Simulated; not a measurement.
# V_O (site 1) (−1) in a 56-atom cell of NbPO5 (P4/nmm), part 2 of 2

How does the lattice of NbPO5 (P4/nmm) respond to V_O (site 1) at charge −1, and which states lie at the filling edge? The model is a cell of 56 host atoms with 1 O taken out.

Plane-wave PAW DFT, PBEsol; relaxation and single points of a defect supercell at fixed charge in a uniform background.

So far: Starting point; Relaxation, PBEsol.

## (2) Relaxation, PBEsol (continued)

Level of this step: plane-wave PAW DFT, PBEsol; relaxation of all atoms of a defect supercell at fixed charge in a uniform background.

The steps of the relaxation:

```
step  energy less that of the first step (eV)  largest force component (eV/Å)
   1                                   0.0000                          6.3394
   2                                  -1.7494                          3.4437
   3                                  -2.4660                          0.8719
   4                                  -2.4807                          0.9234
   5                                  -2.6383                          0.2560
   6                                  -2.6566                          0.2235
   7                                  -2.6679                          0.1592
   8                                  -2.6794                          0.0658
   9                                  -2.6789                          0.0677
  10                                  -2.6817                          0.0327
  11                                  -2.6793                          0.2447
  12                                  -2.6821                          0.0277
  13                                  -2.6817                          0.0872
  14                                  -2.6825                          0.0105
```

Relaxation steps 9, 11, 13 were tried and not accepted.

The atoms that moved most (Å, from the sites as typed, ahead of the random displacement, the mean shift of all atoms taken out):

```
atom      dx      dy      dz  length
 O16  -0.380   0.000   0.127   0.401
 P34   0.264   0.000  -0.181   0.320
 O44  -0.250   0.000  -0.015   0.250
 O40   0.120   0.020  -0.108   0.162
 O37   0.117  -0.019  -0.108   0.160
 O15  -0.116   0.002   0.011   0.116
Nb29   0.112   0.000  -0.006   0.112
 O43  -0.106   0.001  -0.005   0.106
```

The largest force component ends at 0.0105 eV/Å, within the tolerance of 0.02 eV/Å. The energy fell by 2.68 eV, counted from the randomly displaced start.

The atoms nearest to the centre after the run:

```
atom  distance (Å)
 P34         1.213
Nb30         1.992
 O40         2.375
 O37         2.380
 O54         2.425
 O16         2.475
 O44         2.659
 O51         2.760
 O53         2.768
```

## (3) Single point

The relaxed structure is kept and the sampling changed to a 2×2×2 shifted mesh. This run also reports how far each state near the gap is spread, and the spin density at the nuclei.

The sampling is now a 2×2×2 shifted mesh.

qm1_M1.point/input.yaml reads:

```yaml
crystal:
  checkpoint: "../qm1_M1.relax_smeared.run"
  host: checkpoint
total_charge: -1
basis:
  ecutwfc: 420
  xc_grid: 2
hamiltonian:
  xc: pbesol
kpoints:
  mp_grid: { grid: [2, 2, 2], shift: [0.5, 0.5, 0.5] }
magnetization:
  spin_polarized: true
  initial_magnetization: 1
  spin_locking: { lock_magnetization: hard }
scf:
  occupations: { method: fermi_dirac, width: 0.01 }
  max_iter: 80
output:
  forces: true
  eigenvalues: true
  charged_corrections:
    epsilon: [4.22, 4.22, 4.06]
    static_epsilon: [14.19, 14.19, 7.81]
    defect_position: [0.596732, 0.403268, 0.644884]
  eigenstates: { localisation: true }
  populations: true
  efg: {}
checkpoint:
  read: "../qm1_M1.relax_smeared.run"
  write: "../qm1_M1.point.run"
  compress: false
  write_wavefunctions: false
  write_every: 100000
```

The run is started by

```
$ dft run input.yaml --threads 4 --pin off --max-ram 6594MiB --backend cpu --events-out ev --progress --plain --runs-dir out
```

Numbers of over 12 decimals in the logs are rounded to 6 here.

Output:

```text
[...]
crystal.checkpoint: the structure is that of <dir>, a `relax` run, at its step 14: its result, under pbesol at a charge of -1 e; 55 atoms read, 0 with a starting moment; crystal.structure_sha256 for this input is
Nb: output.efg is read without spin–orbit coupling, which moves field gradients at and beside such atoms by some per cent and up to a factor of two; PAW files take it under magnetization.noncollinear and magnetization.spin_orbit
[...]
Crystal: 55 atoms, lattice volume = 677.446 Å³
Basis set: ecut = 420 eV, 13311 PW (Γ), exchange–correlation on 128×128×120 points (8 copies of the dense FFT grid, shifted against one another)
Bands: 245, of which v1, the nominal top of the filled ones, is band 190 counted from 1 (189 counted from 0)
Symmetry: 1 space group operations
[...]
k-points: 4 of 8 (time reversal used)
[...]
Stability of the state it starts from, as read at its close in the collinear treatment: not read negative (Ritz values of 1 − χ₀K, real part plus size of imaginary part, from 1.0 to 1.1, by its mixing steps under no symmetry); [...]
Starting moments: Σ|m| = 1 μB on 55 of 55 sites; this step starts from the density that it was given
[...]
iter 1 solved again at ethr=2.19e-4 eV; its pass at ethr=3.10e-3 eV (dr2=8.30e-1 eV) is discarded
[...]
SCF iter  17: F=-63785.372767 eV  HF=-63785.372767 eV  |F-HF|=1.15e-9  |Δ(HF+E_count)|=  9.90e-10  Δρ=2.91e-7 (↑2.91e-7 ↓1.54e-7)  dr2=1.60e-9  dr2_m=8.50e-11  M=1.000 μB ∫|m|=1.136 μB  ethr=1.88e-12  ⟨swp⟩=2.0  Hψ=3432  notcnv=0
SCF 1 converged in 17 iterations: F = -63785.372767 eV  dr2 = 1.60e-9
[...]
SCF converged after 17 iterations
[...]
Magnetization: 1.0000 μB (190.0000 up, 189.0000 down)
Absolute magnetization: 1.1397 μB (∫|ρ↑−ρ↓|, with the PAW one-centre terms)
[...]
Per-site moments (μB) at R_I (Å): [(0.055044, 0.727372), (0.098659, 0.736523), (0.012719, 0.723476), [... 52 left out ...]
Free energy (F): -63785.372767 eV
[...]
Internal energy: -63785.367416 eV  (E = F + TS)
E sigma→0 (E₀):  -63785.370092 eV
Entropy (-TS):   -0.005351 eV (-0.097 meV/atom)
Fermi energy:    8.901880 (↑ 8.901910, ↓ 7.578476) eV
[...]
--- Forces (eV/Å), atoms counted from 1 ---
  atom   1  Nb    -0.61516502     0.00554833     0.29569907
  atom   2  Nb    -0.75724684    -0.00074731     0.04840791
  [... 9 atoms left out ...]
  atom  12  O     -0.02032695    -0.05128478    -0.03013702
  [... 3 atoms left out ...]
  atom  16  O      0.67233159     0.00076606    -0.13362837
  [... 13 atoms left out ...]
  atom  30  Nb    -0.94600020    -0.00129404    -0.04745085
  [... 3 atoms left out ...]
  atom  34  P      0.13968928    -0.00027124    -0.03979334
  [... 2 atoms left out ...]
  atom  37  O     -0.03172293     0.07831950     0.09068881
  [... 2 atoms left out ...]
  atom  40  O     -0.03202907    -0.08017857     0.09117505
  [... 3 atoms left out ...]
  atom  44  O      0.64831277    -0.00006532     0.04593096
  [... 6 atoms left out ...]
  atom  51  O      0.02393144     0.21686210     0.05681706
  [... 1 atom left out ...]
  atom  53  O      0.02463202    -0.21685403     0.05682634
  atom  54  O     -0.10069734    -0.00024385     0.03663509
  [... 1 atom left out ...]
  max |Σ_I F_I| component: 2.61e-5 eV/Å
--- PAW observables at the nuclei: V_zz in 10²¹ V/m², potentials from the cell's mean, atoms counted from 1 ---
  [... 22 lines on atoms farther from the defect left out ...]
  atom  12  O  V_zz =    +9.713725   η = 0.0636   by run symmetry: allowed
            electrostatic potential = -621.216721 V   contact ρ = 2142.058456 e/Å³   contact ρ_s (e/Å³): all electrons +0.014182, valence +0.016453
  [... 6 lines on atoms farther from the defect left out ...]
  atom  16  O  V_zz =    +2.848166   η = 0.7757   by run symmetry: allowed
[...]
atom  30  Nb V_zz =   +13.068024   η = 0.2353   by run symmetry: allowed
[...]
atom  34  P  V_zz =   -11.695340   η = 0.2066   by run symmetry: allowed
[...]
atom  37  O  V_zz =    +8.995205   η = 0.0106   by run symmetry: allowed
[...]
atom  40  O  V_zz =    +8.991968   η = 0.0095   by run symmetry: allowed
[...]
atom  44  O  V_zz =    +0.925591   η = 0.4804   by run symmetry: allowed
[...]
atom  51  O  V_zz =    +9.456006   η = 0.0409   by run symmetry: allowed
[...]
atom  53  O  V_zz =    +9.453447   η = 0.0416   by run symmetry: allowed
[...]
atom  54  O  V_zz =    +9.786265   η = 0.0131   by run symmetry: allowed
[...]
F Makov-Payne    = n/a  (the rows are of the electrons' constant alone; dft place-levels tells what screens the charge)
[...]
--- Band table (eV; the first three rows and the last of 8) ---
[...]
[... further k-points left out ...]
--- Löwdin populations: 55 sites ---
  site symbol       q [e]    m [muB]
     0     Nb     11.4924     0.1308
     1     Nb     11.4998     0.2261
  [... 9 atoms left out ...]
    11      O      6.6980     0.0022
  [... 3 atoms left out ...]
    15      O      6.5310    -0.0224
  [... 13 atoms left out ...]
    29     Nb     11.6347     0.3630
  [... 3 atoms left out ...]
    33      P      3.5949    -0.0026
  [... 2 atoms left out ...]
    36      O      6.6483     0.0011
  [... 2 atoms left out ...]
    39      O      6.6482     0.0011
  [... 3 atoms left out ...]
    43      O      6.5234    -0.0138
  [... 6 atoms left out ...]
    50      O      6.7024     0.0113
  [... 1 atom left out ...]
    52      O      6.7023     0.0113
    53      O      6.6572     0.0012
  [... 1 atom left out ...]
  spilling = 0.010762 (of n_electrons = 379.000000)
```

Run time: 2 min. Hardware: 4 threads of Arm Neoverse V2, shared host; peak memory 3.5 GiB; 7.7 min of CPU time.

In the SCF lines HF is the Harris–Foulkes energy and dr2 the Hartree energy of the density residual, in eV; the loop may stop once dr2 is under the threshold and the program's other checks hold. Hψ counts applications of the Hamiltonian.

Under PBEsol at a 2×2×2 shifted mesh the largest force component on this structure is 0.95 eV/Å, so it isn't at rest in these settings.

From eigenstates.tsv, first k-point; energies on the run's zero. The participation number counts the atoms that a state is spread over, of 55; bands count from 0.

```
spin  band  energy (eV)  occupation  participation  largest share on  share
down   183        5.229        1.00           29.6               O49   0.07
down   184        5.252        1.00           17.2               O38   0.13
down   185        5.288        1.00           34.2               O18   0.05
down   186        5.312        1.00           31.0               O49   0.07
down   187        5.396        1.00           19.1               O49   0.10
down   188        6.167        1.00            5.5               P34   0.37
down   189        8.978        0.00            6.6               Nb4   0.27
down   190        9.082        0.00            6.9               Nb1   0.29
down   191        9.131        0.00           13.1              Nb31   0.19
down   192        9.138        0.00           14.2              Nb32   0.15
down   193        9.199        0.00           13.1              Nb29   0.17
  up   184        5.246        1.00           17.2               O38   0.13
  up   185        5.284        1.00           34.1               O18   0.06
  up   186        5.311        1.00           29.9               O49   0.08
  up   187        5.391        1.00           19.0               O49   0.10
  up   188        6.150        1.00            5.6               P34   0.36
  up   189        8.885        0.84            8.7               Nb2   0.24
  up   190        8.932        0.05           10.5              Nb30   0.23
  up   191        8.945        0.01            9.1               Nb3   0.22
  up   192        8.959        0.00            8.7               Nb1   0.23
  up   193        9.110        0.00            7.0              Nb29   0.32
  up   194        9.148        0.00           10.7              Nb31   0.18
```

Löwdin populations of the atoms near the centre, and their excess over far atoms of the same element, which can also hold differences between inequivalent host sites (the log counts sites from 0):

```
atom  distance from the centre (Å)  electrons  excess
 P34                          1.21      3.595   0.782
Nb30                          1.99     11.635   0.142
 O40                          2.37      6.648  -0.018
 O37                          2.38      6.648  -0.018
 O54                          2.43      6.657  -0.009
 O16                          2.47      6.531  -0.135
 O44                          2.66      6.523  -0.142
 O51                          2.76      6.702   0.037
```

The largest moments in the atoms' spheres: Nb30 0.14, Nb2 0.10, Nb1 0.06, Nb29 0.03, O16 -0.02, Nb3 0.01 μB.

Contact couplings A = (2/3) μ0 ge μB gN μN ρs / (2S h), for each element's most abundant magnetic isotope:

```
atom  isotope  distance from the centre (Å)  contact spin density (e/Å³)  A (MHz)
Nb30     93Nb                          1.99                       -0.947   -154.0
 Nb2     93Nb                          4.27                       -0.631   -102.5
 Nb1     93Nb                          5.87                       -0.380    -61.7
 P34      31P                          1.21                       -0.174    -46.7
Nb29     93Nb                          4.38                       -0.216    -35.1
 Nb3     93Nb                          4.03                      -0.0790    -12.8
 Nb4     93Nb                          4.02                      -0.0785    -12.8
Nb31     93Nb                          3.97                      -0.0276     -4.5
Nb32     93Nb                          3.96                      -0.0272     -4.4
 O55      17O                          3.94                      -0.0306      2.8
```

## (4) A variation

A result that moves with a numerical setting isn't converged in it, so settings are changed against the first run's last step.

qm1_M1.try1/input.yaml reads:

```yaml
crystal:
  lattice:
    - [6.44834413, 6.44834413, 0.0]
    - [-6.44834413, 6.44834413, 0.0]
    - [0.0, 0.0, 8.146077]
  atoms:
    - { symbol: Nb, position: [0.24979976, 0.74940075, 0.10844823] }
    - { symbol: Nb, position: [0.74707759, 0.25212876, 0.10874663] }
[... 3 atom lines left out ...]
    - { symbol: P, position: [0.49974407, 0.49944251, 0.25084888] }
[... 2 atom lines left out ...]
    - { symbol: O, position: [0.403375, 0.40146486, 0.36078095] }
[... 2 atom lines left out ...]
    - { symbol: O, position: [0.59806819, 0.59549505, 0.36072766] }
[... 3 atom lines left out ...]
    - { symbol: O, position: [0.72012087, 0.27915921, 0.40860326] }
[... 13 atom lines left out ...]
    - { symbol: Nb, position: [0.75105989, 0.24825548, 0.6204458] }
[... 3 atom lines left out ...]
    - { symbol: P, position: [0.52010503, 0.47921462, 0.72721766] }
[... 2 atom lines left out ...]
    - { symbol: O, position: [0.40967749, 0.3915447, 0.84436383] }
[... 2 atom lines left out ...]
    - { symbol: O, position: [0.60797453, 0.58948416, 0.84437421] }
[... 3 atom lines left out ...]
    - { symbol: O, position: [0.73021655, 0.26897583, 0.89119026] }
[... 6 atom lines left out ...]
    - { symbol: O, position: [0.90010201, 0.40617015, 0.64783586] }
[... 1 atom line left out ...]
    - { symbol: O, position: [0.59334182, 0.09899992, 0.64773877] }
    - { symbol: O, position: [0.40927897, 0.5902431, 0.63848505] }
    - { symbol: O, position: [0.90284183, 0.09666909, 0.63907523] }
  host:
    repeats: [1, 1, 2]
    atoms:
      - { symbol: Nb, position: [0.25, 0.75, 0.22141406] }
      - { symbol: Nb, position: [0.75, 0.25, 0.22141406] }
      # ... 26 more atoms of the perfect host
total_charge: -1
basis:
  ecutwfc: 420
  xc_grid: 2
hamiltonian:
  xc: pbesol
kpoints:
  mp_grid: { grid: [1, 1, 1] }
magnetization:
  spin_polarized: true
  initial_magnetization: 1
  spin_locking: { lock_magnetization: hard }
scf:
  occupations: { method: methfessel_paxton, width: 0.3 }
  max_iter: 80
output:
  forces: true
  eigenvalues: true
  charged_corrections:
    epsilon: [4.22, 4.22, 4.06]
    static_epsilon: [14.19, 14.19, 7.81]
    defect_position: [0.596732, 0.403268, 0.644884]
```

Output:

```text
[...]
Crystal: 55 atoms, lattice volume = 677.446 Å³
Basis set: ecut = 420 eV, 13311 PW (Γ), exchange–correlation on 128×128×120 points (8 copies of the dense FFT grid, shifted against one another)
Bands: 245, of which v1, the nominal top of the filled ones, is band 190 counted from 1 (189 counted from 0)
Symmetry: 1 space group operations
[...]
k-points: 1
[...]
Starting moments: Σ|m| = 1 μB on 55 of 55 sites
[...]
SCF iter   1: F=—  HF=-63631.653337 eV  |F-HF|=—  |Δ(HF+E_count)|=         —  Δρ=3.60e-2 (↑3.60e-2 ↓3.54e-2)  dr2=5.67e1  dr2_m=5.68e-2  M=1.000 μB ∫|m|=1.015 μB  β_m=0.30  ethr=3.10e-3  ⟨swp⟩=8.0  Hψ=2418  notcnv=0
[...]
spin=Collinear: Kerker preconditioning applied to the charge; magnetization (m = ρ↑ − ρ↓) channel mixes plain (no charge-response kernel on spin).
SCF iter   2: F=—  HF=-63695.425707 eV  |F-HF|=—  |Δ(HF+E_count)|=    6.38e1  Δρ=2.66e-2 (↑2.65e-2 ↓2.66e-2)  dr2=2.68e1  dr2_m=3.66e-2  M=1.000 μB ∫|m|=1.039 μB  β_m=0.64  ethr=3.10e-3  ⟨swp⟩=3.0  Hψ=897  notcnv=0  defer=46
[...]
SCF iter  10: F=—  HF=-63784.120711 eV  |F-HF|=—  |Δ(HF+E_count)|=         —  Δρ=1.58e-3 (↑1.58e-3 ↓1.50e-5)  dr2=4.14e-2  dr2_m=3.85e-3  M=1.000 μB ∫|m|=1.174 μB  β_m=0.84  ethr=2.49e-8  ⟨swp⟩=2.5  Hψ=797  notcnv=0  defer=79
[...]
iteration 10: the input's own smearing fills from here on; a Gaussian of 0.3 eV has filled iterations ahead of it
[...]
SCF converged after 22 iterations
Magnetization: 1.0000 μB (190.0000 up, 189.0000 down)
Absolute magnetization: 1.1779 μB (∫|ρ↑−ρ↓|, with the PAW one-centre terms)
[...]
Per-site moments (μB) at R_I (Å): [(0.057386, 0.727372), (0.095232, 0.736523), (0.029353, 0.723476), [... 52 left out ...]
Free energy (F): -63784.117344 eV
[...]
Internal energy: -63784.095403 eV  (E = F + TS)
E sigma→0 (E₀):  -63784.111859 eV
Entropy (-TS):   -0.021941 eV (-0.399 meV/atom)
Fermi energy:    8.739993 (↑ 8.739993, ↓ 7.480608) eV
Step filling:    the computed levels leave a gap of 0.1492 eV = 0.5 smearing widths at the electron count (spin ↑); [...]
[...]
--- Forces (eV/Å), atoms counted from 1 ---
  atom   1  Nb     0.00065142     0.00129127    -0.04540509
  atom   2  Nb     0.00570004    -0.00034668    -0.04200169
  [... 9 atoms left out ...]
  atom  12  O      0.00244041    -0.14378532    -0.06676199
  [... 3 atoms left out ...]
  atom  16  O      0.00800817     0.00045293     0.04270678
  [... 13 atoms left out ...]
  atom  30  Nb     0.00682737    -0.00041164    -0.11492068
  [... 3 atoms left out ...]
  atom  34  P      0.08060228    -0.00042604     0.04823571
  [... 2 atoms left out ...]
  atom  37  O      0.00659524     0.04754952    -0.00952305
  [... 2 atoms left out ...]
  atom  40  O      0.00642898    -0.04936907    -0.00895429
  [... 3 atoms left out ...]
  atom  44  O      0.02400268    -0.00018597     0.06637715
  [... 6 atoms left out ...]
  atom  51  O     -0.01115152    -0.02795203     0.01331049
  [... 1 atom left out ...]
  atom  53  O     -0.01058014     0.02786071     0.01348003
  atom  54  O     -0.16341820    -0.00003434    -0.03765208
  [... 1 atom left out ...]
  max |Σ_I F_I| component: 5.90e-5 eV/Å
[...]
--- Band table (eV) ---
[...]
```

The job ended after 20 s (4 threads; peak memory 1.2 GiB; 75 s of CPU time).

The run converged with other settings, drawn as a test and not checked for convergence; the results below rest on the first set.

What was changed: scf.occupations.method = "methfessel_paxton" (was "fermi_dirac") and scf.occupations.width = 0.3 (was 0.01).

Its energy stands 0.014 eV below that of the sound run, in free energy, which holds the smearing's entropy term.

## (5) Summary of results

```json
{
 "charge": "−1",
 "total moment": "1.00 μB, locked in the input",
 "energy gained in the first finished relaxation of this state as set up": "2.68 eV, from the randomly displaced start",
 "largest displacement from the ideal sites": "0.40 Å",
 "atoms nearest to the centre": "P 1.21, Nb 1.99, O 2.37, O 2.38, O 2.43, O 2.47 Å",
 "states at the filling edge": "filled in part"
}
```

**Reading.** At charge −1 the cell relaxes by 2.68 eV from its start (a figure that depends in part on that start) in its first finished relaxation; after the last one (PBEsol) atoms stand up to 0.40 Å from the ideal sites. The energy fell by 2.682 eV from the randomly displaced start; against the sites as typed, O16 ends farthest off, by 0.40 Å, once the mean shift is taken out. Under PBEsol at a 2×2×2 shifted mesh, some levels at the filling edge are filled in part, under a smearing of 0.01 eV. Fixed occupations did not converge here, and a width of 0.01 eV did. What this leaves open: the images are only 8.1 Å apart; PBEsol makes the gap too small and tends to spread out bound carriers; force components of up to 0.95 eV/Å remain in a run at the final settings.

[Logs are printed without paths, hosts, clocks, repeated set-up lines and the standing remarks that a program may print on its own settings, such as how far it seeks lower states.]

[Hosts, paths, dates, database ids (printed as entryN), source tags and the programs' standing remarks are cut or masked in the printed files.]

[A defect's name tells the site on which it was built; relaxed atoms can leave that site.]

[For some hosts the program warned that the k-mesh of the response run may be too coarse for force constants and the static dielectric constant; such warnings are not shown here.]
